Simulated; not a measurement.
## InAs (F-43m): free strain along [010] against strain, fitted and tested on a withheld row

The database entry behind the starting cell differs from later determinations by our own check (about 0.4 % short), so it need not match the best structure at ambient conditions.

System: InAs (F-43m), 1 As and 1 In in the cell. From the study “InAs (F-43m) under uniaxial strain along [001]”.

Method: DFT PBEsol, scalar-relativistic, plane waves, PAW; PAW set soft_1. Settings shared by all rows: cutoff 420 eV, 12×12×12 k-mesh, Gaussian occupations. The PAW files were made for PBE; the program adapts parts of them to the functional of the run, but their partial waves stay those of PBE, an approximation that was not tested in this session. Only the zone centre was solved, so an instability at another wavevector cannot show here. The k mesh is shifted off Γ, so the gap on the mesh misses a band edge that lies there. The shift also lowers the symmetry that the program can use, which splits degenerate modes slightly; labels are left out.

Stress is positive in compression; energies are extrapolated to zero smearing, and E0 is that at rest; the edges not held and the atoms are relaxed in each cell; all runs use 12×12×12 k points and Gaussian smearing of 0.015 eV.

Computed values, one withheld:

```csv
strain (%),free strain along [010] (%)
-4,?
-3,1.114
-2,0.735
-1,0.363
0,0.000
1,-0.354
2,-0.700
3,-1.037
4,-1.365
```

Fit the rows given and predict the free strain along [010] at strain = -4 %.

**Law.** A free edge answers a strain in proportion at first, so a cubic holds the ratio and its change. In symbols, y = c0 + c1 x + c2 x² + c3 x³, both in %, with free strain along [010] in %.

**Fit.** Least squares on 8 rows gives c0 = 2.4459e-4, c1 = -0.35875, c2 = 0.0042597 and c3 = 2.5253e-5.

```csv
strain (%),computed,fit,computed − fit
-3,1.114,1.1142,-0.0002
-2,0.735,0.7346,0.0004
-1,0.363,0.3632,-0.0002
0,0.000,0.0002,-0.0002
1,-0.354,-0.3542,0.0002
2,-0.700,-0.7000,0.0000
3,-1.037,-1.0370,0.0000
4,-1.365,-1.3650,0.0000
```

At zero strain the ratio is −c1 = 0.359, the Poisson ratio for this pair of directions.

**Prediction.** At strain = -4 % the law predicts 1.5018 %. The computed value is 1.502 %, within one unit of its last digit of the prediction. The row lies beyond the fitted rows, so this is an extrapolation. The miss is of the size of the rounding of the printed values.

Measured cost of this study's runs, whether or not they are used above (PBEsol, InAs, 2 atoms, k-mesh 12×12×12, cutoff 420 eV), all on 4 threads of Arm Neoverse V1, shared host:

| run | runs | wall time |
| --- | --- | --- |
| cell relaxation | 10 | 8.4 to 48 s each |
| DFPT phonons | 9 | 37 s to 1.7 min each |

[Logs are printed without paths, hosts, clocks, repeated set-up lines and the standing remarks that a program may print on its own settings, such as how far it seeks lower states.]

[Hosts, paths, dates, database ids (printed as entryN), source tags and the programs' standing remarks are cut or masked in the printed files.]
